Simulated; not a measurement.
**A frame of liquid 1,3,5-triphenylbenzene from 473 K (168 atoms): where an added charge goes**

Does an extra electron or hole in a frame of liquid 1,3,5-triphenylbenzene from 473 K (168 atoms) stay spread out, or do the atoms trap it?

Method: Kohn-Sham DFT, PBE+D4, PAW (set soft_2), plane waves.

## Step 1: The structure

The cell holds 168 atoms: 96 C and 72 H. Its edges and angles: a = 12.548 Å, b = 12.548 Å, c = 12.548 Å, α = 90.0°, β = 90.0°, γ = 90.0°. 4 1,3,5-triphenylbenzene placed at random, at 1.03 g/cm³; overlaps pushed apart, then 10 ps at 573 K with MMFF94 bonds, angles, torsions, charges and radii (Halgren, J. Comput. Chem. 17, 490 (1996)) in harmonic and 12-6 forms. Snapshot after 20 ps at 473 K and fixed volume.

What the set-up can't give: The network of contacts between molecules at the start is that of the classical potential that made the cell, and needn't be the one that DFT or experiment would give. The Brillouin zone is sampled at Γ only, in a cell whose shortest periodic width is 13 Å. The liquid is relaxed first, so the results are those of a frozen frame at zero temperature.

## Step 2: Single point at the start

The forces at the start show how far the geometry lies from a minimum of this functional.

The input, input.yaml:

```yaml
crystal:
  lattice:
    - [12.54847, 0.0, 0.0]
    - [0.0, 12.54847, 0.0]
    - [0.0, 0.0, 12.54847]
  atoms:
    - { symbol: C, position: [0.70901, 0.91356, 0.44622] }
    - { symbol: C, position: [0.74259, 0.83298, 0.37698] }
    - { symbol: C, position: [0.72514, 0.72703, 0.41295] }
    - { symbol: C, position: [0.698, 0.70695, 0.52072] }
    - { symbol: C, position: [0.67396, 0.79076, 0.58797] }
    - { symbol: C, position: [0.66425, 0.89896, 0.54869] }
    - { symbol: C, position: [0.65022, 0.99909, 0.61078] }
    - { symbol: C, position: [0.7414, 0.06587, 0.6298] }
    - { symbol: C, position: [0.72867, 0.1676, 0.67791] }
    - { symbol: C, position: [0.82407, 0.23525, 0.67513] }
    - { symbol: C, position: [0.87391, 0.25117, 0.57778] }
    - { symbol: C, position: [0.97008, 0.30703, 0.57371] }
    - { symbol: C, position: [0.01763, 0.34926, 0.66227] }
    - { symbol: C, position: [0.96833, 0.33018, 0.75875] }
    - { symbol: C, position: [0.87222, 0.2743, 0.77015] }
    - { symbol: C, position: [0.62838, 0.1885, 0.72654] }
    - { symbol: C, position: [0.53771, 0.12982, 0.70493] }
    - { symbol: C, position: [0.43374, 0.14344, 0.75312] }
    - { symbol: C, position: [0.38692, 0.06284, 0.81804] }
    - { symbol: C, position: [0.28173, 0.07015, 0.85663] }
    - { symbol: C, position: [0.22007, 0.16216, 0.83248] }
    - { symbol: C, position: [0.27057, 0.24805, 0.7794] }
    - { symbol: C, position: [0.37613, 0.23887, 0.74694] }
    - { symbol: C, position: [0.5508, 0.03144, 0.64848] }
    - { symbol: H, position: [0.71016, 0.99855, 0.4191] }
    - { symbol: H, position: [0.77284, 0.83894, 0.29854] }
    - { symbol: H, position: [0.74745, 0.65989, 0.36907] }
    - { symbol: H, position: [0.70245, 0.62409, 0.54566] }
    - { symbol: H, position: [0.64937, 0.78592, 0.66412] }
    - { symbol: H, position: [0.81554, 0.05448, 0.58566] }
    - { symbol: H, position: [0.83904, 0.22401, 0.50158] }
    - { symbol: H, position: [0.01661, 0.31715, 0.49985] }
    [... 130 atom lines left out ...]
    - { symbol: H, position: [0.33947, 0.81946, 0.90656] }
    - { symbol: H, position: [0.52161, 0.79589, 0.97032] }
    - { symbol: H, position: [0.61511, 0.65937, 0.90202] }
    - { symbol: H, position: [0.54043, 0.54401, 0.73569] }
    - { symbol: H, position: [0.35189, 0.58321, 0.68166] }
    - { symbol: H, position: [0.15074, 0.62275, 0.84766] }
kpoints:
  mp_grid: { grid: [1, 1, 1] }
hamiltonian:
  xc: pbe
  dispersion: d4
scf:
  occupations: { method: fixed }
output:
  forces: true
```

Run with:

```bash
$ dft run input.yaml --threads 4 --pin off --max-ram 8192MiB --backend cpu --events-out ev --progress --plain --runs-dir out
```

Numbers of over 12 decimals in the logs are rounded to 6 here.

What it wrote:

```text
Engine: dft, x86_64-unknown-linux-gnu
Pseudopotentials: kind: paw
Pseudopotential: C, paw, valence charge 4, recommended cutoff 420 eV (normal), C.paw
Pseudopotential: H, paw, valence charge 1, recommended cutoff 420 eV (normal), H.paw
[... 5 lines on functional and potentials left out ...]
Crystal: 168 atoms, lattice volume = 1975.934 Å³
Basis set: ecut = 420 eV, 38497 PW (Γ), exchange–correlation on 180×180×180 points (8 copies of the dense FFT grid, shifted against one another)
Bands: 396, of which v1, the nominal top of the filled ones, is band 228 counted from 1 (227 counted from 0)
Symmetry: 1 space group operations
Space group: P1 (ITA 1), of the structure as read, at distance tolerance 1.3e-4 Å
k-points: 1
[... 5 lines on functional and potentials left out ...]
Initial density: superposition of atomic densities (neutral atoms: chi_scale 0, normalization atom), corrected by the library's trained network
Initial wavefunctions: pseudopotential atomic-orbital guess
Functional: x = pbe(κ = 0.804, μ = 0.219515), c = pbe(β = 0.066725)
SCF iter   1: F=—  HF=-25234.913256 eV  |F-HF|=—  |Δ(HF+E_count)|=         —  Δρ=3.38e-3  dr2=3.16e-1  ethr=1.77e-3  ⟨swp⟩=5.0  Hψ=1255  notcnv=0  defer=163
preconditioner: auto → Resta (q_TF=auto, 2.137 Å⁻¹)  ε∞=2.4  [insulator: Δε(μ)=3.325 eV  Ē_g=15.056 eV  n_scr=340 (ndim 8)  ℏωp=17.8 eV  f_vac=0.254  ε∞_Penn≈2.4]
SCF iter   2: F=—  HF=-25234.886589 eV  |F-HF|=—  |Δ(HF+E_count)|=   2.67e-2  Δρ=1.74e-3  dr2=6.13e-2  ethr=6.93e-5  ⟨swp⟩=2.0  Hψ=550  notcnv=0  defer=166
SCF iter   3: F=—  HF=-25234.900581 eV  |F-HF|=—  |Δ(HF+E_count)|=   1.40e-2  Δρ=7.21e-4  dr2=1.38e-2  ethr=1.34e-5  ⟨swp⟩=3.0  Hψ=418  notcnv=0  defer=66
automatic band count: iteration 3 solves 296 bands in place of 396: the levels show a gap, and the empty bands left out lie too high to hold charge; the band table lists the bands solved (type scf.n_extra_bands for more)
SCF iter   4: F=—  HF=-25234.902492 eV  |F-HF|=—  |Δ(HF+E_count)|=   1.91e-3  Δρ=2.06e-4  dr2=1.52e-3  ethr=3.04e-6  ⟨swp⟩=2.0  Hψ=442  notcnv=0  defer=66
SCF iter   5: F=—  HF=-25234.902731 eV  |F-HF|=—  |Δ(HF+E_count)|=   2.38e-4  Δρ=9.25e-5  dr2=3.19e-4  ethr=3.32e-7  ⟨swp⟩=2.0  Hψ=426  notcnv=0  defer=66
SCF iter   6: F=—  HF=-25234.902680 eV  |F-HF|=—  |Δ(HF+E_count)|=   5.07e-5  Δρ=3.78e-5  dr2=4.25e-5  ethr=6.99e-8  ⟨swp⟩=2.0  Hψ=448  notcnv=0  defer=63
SCF iter   7: F=—  HF=-25234.905371 eV  |F-HF|=—  |Δ(HF+E_count)|=   2.69e-3  Δρ=1.34e-5  dr2=5.35e-6  ethr=9.32e-9  ⟨swp⟩=2.0  Hψ=508  notcnv=0  defer=61
SCF iter   8: F=—  HF=-25234.905369 eV  |F-HF|=—  |Δ(HF+E_count)|=   1.84e-6  Δρ=4.45e-6  dr2=6.21e-7  ethr=1.17e-9  ⟨swp⟩=2.0  Hψ=461  notcnv=0  defer=61
SCF iter   9: F=—  HF=-25234.905369 eV  |F-HF|=—  |Δ(HF+E_count)|=   1.36e-7  Δρ=1.80e-6  dr2=1.06e-7  ethr=2.19e-11  ⟨swp⟩=4.0  Hψ=936  notcnv=0
SCF iter  10: F=-25234.905369 eV  HF=-25234.905369 eV  |F-HF|=1.32e-8  |Δ(HF+E_count)|=   2.61e-8  Δρ=6.82e-7  dr2=1.62e-8  ethr=2.19e-11  ⟨swp⟩=4.0  Hψ=841  notcnv=0
SCF 1 converged in 10 iterations: F = -25234.905369 eV  dr2 = 1.62e-8
  greatest PAW one-centre occupation: 0.694 electrons in one spin orbital (limit 2), on the C atom at site 139 (counted from 0), in its partial waves of l = 0
SCF converged after 10 iterations
Free energy (F): -25234.905369 eV
Harris-Foulkes:  -25234.905369 eV  (|F-HF|=1.32e-8)
Internal energy: -25234.905369 eV  (E = F + TS)
E sigma→0 (E₀):  -25234.905369 eV
Fermi energy:    -0.221698 eV
--- Per-component energies (eV) ---
  E_band       = -3217.100215
  E_kinetic    = 9702.007547
  E_local      = -31823.871770  (includes V_loc(G=0)·N_el)
  E_nonlocal   = 2764.137374
  E_hartree    = 11683.013448
  E_xc         = -5243.381294
  E_vxc        = -6519.121839  (∫ρ·V_xc dr)
  E_paw        = -9580.220937  (= ΣΔE_a)
  E_vpaw       = -706.178164  (= ΣTr[D̂ρ^β])
  E_aug_tail   = -0.099095  (compensation charges beyond the density's cutoff)
  E_ewald      = -2725.173993
  E_disp       = -11.316648  (pairwise vdW)
  E_smearing   = -0.000000  (= −TS)
  E_closure    = 0.000000  (closes the sum)
  Σ components = -25234.905369   (vs F -25234.905369, Δ=0.00e0)
--- Forces (eV/Å), atoms counted from 1 ---
  atom   1  C     -0.43949290     1.71817313    -0.85137002
  atom   2  C     -1.45566804    -1.93157369     1.89664204
  atom   3  C      0.48205808     1.68469715     1.79219942
  atom   4  C      0.26039961     0.31668954    -1.09349019
  atom   5  C     -0.59093561     2.40931158    -2.75031992
  atom   6  C      2.37421641    -1.48227485    -0.93071745
  atom   7  C      0.31186643    -0.00229827     0.67558690
  atom   8  C     -1.52421209     0.89188742    -1.10073267
  atom   9  C     -0.75830211    -1.68961144     0.16388261
  atom  10  C     -0.33058712     0.18342385     1.42874126
  atom  11  C      0.47686011     0.45837491    -0.92967705
  atom  12  C      0.25748179     0.08896136    -1.48093006
  atom  13  C     -1.96137970    -1.27980512     0.52640566
  atom  14  C      0.15530764    -0.23093474     1.96677108
[...]
atom 167  H     -0.34231285    -0.39526029    -0.74385961
  atom 168  H     -0.00054025    -0.04495181     0.57475639
  max |Σ_I F_I| component: 1.96e-5 eV/Å
```

It took 18 s on 4 threads of Intel Xeon Platinum 8375C at 2.90GHz (Ice Lake), shared host; peak memory 2.4 GiB.

The r.m.s. force at the start is 1.2 eV/Å.

## Step 3: Relaxation

The atoms are relaxed in the fixed cell, aiming at the force tolerance of the input.

The input, input.yaml:

```yaml
crystal:
  lattice:
    - [12.54847, 0.0, 0.0]
    - [0.0, 12.54847, 0.0]
    - [0.0, 0.0, 12.54847]
  atoms:
    [... the 168 atom lines of step 2 ...]
kpoints:
  mp_grid: { grid: [1, 1, 1] }
hamiltonian:
  xc: pbe
  dispersion: d4
scf:
  occupations: { method: fixed }
output:
  forces: true
relax:
  f_tol: 0.06
  max_steps: 150
```

What it wrote:

```text
[...]
Crystal: 168 atoms, lattice volume = 1975.934 Å³
Basis set: ecut = 420 eV, 38497 PW (Γ), exchange–correlation on 180×180×180 points (8 copies of the dense FFT grid, shifted against one another)
Bands: 396, of which v1, the nominal top of the filled ones, is band 228 counted from 1 (227 counted from 0)
Symmetry: 1 space group operations
[...]
k-points: 1
[...]
SCF iter   1: F=—  HF=-25234.913255 eV  |F-HF|=—  |Δ(HF+E_count)|=         —  Δρ=3.38e-3  dr2=3.16e-1  ethr=1.77e-3  ⟨swp⟩=5.0  Hψ=1255  notcnv=0  defer=163
[...]
SCF iter   6: F=-25234.905353 eV  HF=-25234.905381 eV  |F-HF|=2.79e-5  |Δ(HF+E_count)|=   5.41e-5  Δρ=3.78e-5  dr2=4.24e-5  ethr=1.97e-8  ⟨swp⟩=3.0  Hψ=977  notcnv=0
SCF 1 converged in 6 iterations: F = -25234.905353 eV  dr2 = 4.24e-5
[...]
relax step   1: F+E_penalty+E_count = -25234.90535348 eV  Δ(F+E_penalty+E_count) = +0.000e0 eV  max|allowed force component| = 4.044e0 eV/Å  Δτ_max = 0.0000 Å  (6 SCF iters, dr2 threshold 9.00e-5 eV, accepted)
[... from here on, the SCF cycles and remarks between the steps are left out ...]
relax step   2: F+E_penalty+E_count = -25242.31736167 eV  Δ(F+E_penalty+E_count) = -7.412e0 eV  max|allowed force component| = 1.938e0 eV/Å  Δτ_max = 0.1948 Å  (6 SCF iters, dr2 threshold 1.00e-4 eV, accepted)
relax step   3: F+E_penalty+E_count = -25244.03746958 eV  Δ(F+E_penalty+E_count) = -1.720e0 eV  max|allowed force component| = 9.535e-1 eV/Å  Δτ_max = 0.1930 Å  (6 SCF iters, dr2 threshold 1.00e-4 eV, accepted)
relax step   4: F+E_penalty+E_count = -25244.39159592 eV  Δ(F+E_penalty+E_count) = -3.541e-1 eV  max|allowed force component| = 3.236e-1 eV/Å  Δτ_max = 0.2000 Å  (6 SCF iters, dr2 threshold 1.00e-4 eV, accepted)
relax step   5: F+E_penalty+E_count = -25244.53003507 eV  Δ(F+E_penalty+E_count) = -1.384e-1 eV  max|allowed force component| = 3.341e-2 eV/Å  Δτ_max = 0.1752 Å  (7 SCF iters, dr2 threshold 1.21e-5 eV, accepted)
relax step   6: F+E_penalty+E_count = -25244.53003642 eV  Δ(F+E_penalty+E_count) = -1.351e-6 eV  max|allowed force component| = 3.343e-2 eV/Å  Δτ_max = 0.0000 Å  (4 SCF iters, accepted)
relax step   7: F+E_penalty+E_count = -25244.59092056 eV  Δ(F+E_penalty+E_count) = -6.088e-2 eV  max|allowed force component| = 1.246e-1 eV/Å  Δτ_max = 0.1954 Å  (9 SCF iters, accepted)
relax step   8: F+E_penalty+E_count = -25244.63207343 eV  Δ(F+E_penalty+E_count) = -4.115e-2 eV  max|allowed force component| = 2.008e-1 eV/Å  Δτ_max = 0.1955 Å  (7 SCF iters, dr2 threshold 1.55e-5 eV, accepted)
relax step   9: F+E_penalty+E_count = -25244.67031918 eV  Δ(F+E_penalty+E_count) = -3.825e-2 eV  max|allowed force component| = 1.967e-1 eV/Å  Δτ_max = 0.1737 Å  (6 SCF iters, dr2 threshold 4.03e-5 eV, accepted)
relax step  10: F+E_penalty+E_count = -25244.71603644 eV  Δ(F+E_penalty+E_count) = -4.572e-2 eV  max|allowed force component| = 1.026e-1 eV/Å  Δτ_max = 0.1946 Å  (6 SCF iters, dr2 threshold 3.71e-5 eV, accepted)
relax step  11: F+E_penalty+E_count = -25244.75137410 eV  Δ(F+E_penalty+E_count) = -3.534e-2 eV  max|allowed force component| = 9.645e-2 eV/Å  Δτ_max = 0.1953 Å  (9 SCF iters, accepted)
relax step  12: F+E_penalty+E_count = -25244.77748007 eV  Δ(F+E_penalty+E_count) = -2.611e-2 eV  max|allowed force component| = 1.539e-1 eV/Å  Δτ_max = 0.1940 Å  (10 SCF iters, accepted)
relax step  13: F+E_penalty+E_count = -25244.79338650 eV  Δ(F+E_penalty+E_count) = -1.591e-2 eV  max|allowed force component| = 1.751e-1 eV/Å  Δτ_max = 0.1831 Å  (7 SCF iters, dr2 threshold 2.09e-5 eV, accepted)
relax step  14: F+E_penalty+E_count = -25244.80845015 eV  Δ(F+E_penalty+E_count) = -1.506e-2 eV  max|allowed force component| = 1.657e-1 eV/Å  Δτ_max = 0.1245 Å  (6 SCF iters, dr2 threshold 3.07e-5 eV, accepted)
relax step  15: F+E_penalty+E_count = -25244.83218898 eV  Δ(F+E_penalty+E_count) = -2.374e-2 eV  max|allowed force component| = 1.258e-1 eV/Å  Δτ_max = 0.1964 Å  (7 SCF iters, dr2 threshold 2.46e-5 eV, accepted)
relax step  16: F+E_penalty+E_count = -25244.85289564 eV  Δ(F+E_penalty+E_count) = -2.071e-2 eV  max|allowed force component| = 9.622e-2 eV/Å  Δτ_max = 0.1961 Å  (7 SCF iters, dr2 threshold 9.13e-6 eV, accepted)
relax step  17: F+E_penalty+E_count = -25244.86919904 eV  Δ(F+E_penalty+E_count) = -1.630e-2 eV  max|allowed force component| = 1.336e-1 eV/Å  Δτ_max = 0.1943 Å  (8 SCF iters, dr2 threshold 5.34e-6 eV, accepted)
relax step  18: F+E_penalty+E_count = -25244.87987686 eV  Δ(F+E_penalty+E_count) = -1.068e-2 eV  max|allowed force component| = 1.836e-1 eV/Å  Δτ_max = 0.1926 Å  (7 SCF iters, dr2 threshold 1.04e-5 eV, accepted)
relax step  19: F+E_penalty+E_count = -25244.89014251 eV  Δ(F+E_penalty+E_count) = -1.027e-2 eV  max|allowed force component| = 1.494e-1 eV/Å  Δτ_max = 0.0840 Å  (6 SCF iters, dr2 threshold 3.37e-5 eV, accepted)
relax step  20: F+E_penalty+E_count = -25244.90348280 eV  Δ(F+E_penalty+E_count) = -1.334e-2 eV  max|allowed force component| = 8.255e-2 eV/Å  Δτ_max = 0.1517 Å  (6 SCF iters, dr2 threshold 1.48e-5 eV, accepted)
relax step  21: F+E_penalty+E_count = -25244.90860415 eV  Δ(F+E_penalty+E_count) = -5.121e-3 eV  max|allowed force component| = 5.818e-2 eV/Å  Δτ_max = 0.1380 Å  (9 SCF iters, accepted)
relax step  22: F+E_penalty+E_count = -25244.91135899 eV  Δ(F+E_penalty+E_count) = -2.755e-3 eV  max|allowed force component| = 3.195e-2 eV/Å  Δτ_max = 0.0660 Å  (8 SCF iters, accepted)
relax step  23: F+E_penalty+E_count = -25244.91371542 eV  Δ(F+E_penalty+E_count) = -2.356e-3 eV  max|allowed force component| = 2.832e-2 eV/Å  Δτ_max = 0.0805 Å  (8 SCF iters, accepted)
SCF converged after 8 iterations
Free energy (F): -25244.913715 eV
[...]
Internal energy: -25244.913715 eV  (E = F + TS)
E sigma→0 (E₀):  -25244.913715 eV
Fermi energy:    -0.281523 eV
[...]
--- Forces (eV/Å), atoms counted from 1 ---
  atom   1  C     -0.00260115    -0.00648876     0.00367033
  atom   2  C     -0.00166060     0.00307089     0.00676441
  atom   3  C     -0.00040826     0.00639775    -0.00273743
  atom   4  C     -0.00032094    -0.00166971     0.00334669
  atom   5  C      0.00428707    -0.00099062    -0.00130092
  atom   6  C     -0.00528633    -0.00027804    -0.00098705
  atom   7  C      0.00046793    -0.00097057    -0.00019562
  atom   8  C      0.00141294     0.00442823     0.00379675
  atom   9  C     -0.00179127    -0.00320658    -0.00470602
  atom  10  C      0.00590968     0.00470670     0.00778791
  atom  11  C     -0.00255642    -0.00078219    -0.00134627
  atom  12  C      0.00257784    -0.00205612    -0.00256922
  atom  13  C     -0.00115232     0.00013938     0.00484138
  atom  14  C      0.00779687    -0.00663180    -0.00717341
[...]
atom 167  H     -0.00201629    -0.00384613    -0.00127750
  atom 168  H     -0.00169872    -0.00062398    -0.00058867
  max |Σ_I F_I| component: 8.05e-5 eV/Å
--- Relaxed structure (23 steps of the walk, 23 accepted, 0 SCFs on fresh bases) ---
  F+E_penalty+E_count = -25244.91371542 eV   max|allowed force component| = 2.832e-2 eV/Å
  atoms:
    - { symbol: C, position: [0.750613, 0.903168, 0.467912] }
    - { symbol: C, position: [0.756826, 0.807526, 0.411844] }
    - { symbol: C, position: [0.701676, 0.717891, 0.447969] }
    - { symbol: C, position: [0.639814, 0.724987, 0.540123] }
[...]
- { symbol: H, position: [0.142633, 0.623884, 0.837984] }
```

It took 4.8 min on 4 threads; peak memory 2.4 GiB.

The relaxation converged after 23 steps, 10.0 eV below its start, with a largest force component of 0.028 eV/Å.

(Part 1 of 5 ends here.)

[Logs are printed without paths, hosts, clocks, repeated set-up lines and the standing remarks that a program may print on its own settings, such as how far it seeks lower states.]

[Hosts, paths, dates, database ids (printed as entryN), source tags and the programs' standing remarks are cut or masked in the printed files.]

[The MMFF94 radii named for the starting cell were scaled by 0.96; in molecules described by MMFF94, hydrogen bound to N, O or S took a small fixed 12-6 site in their place.]
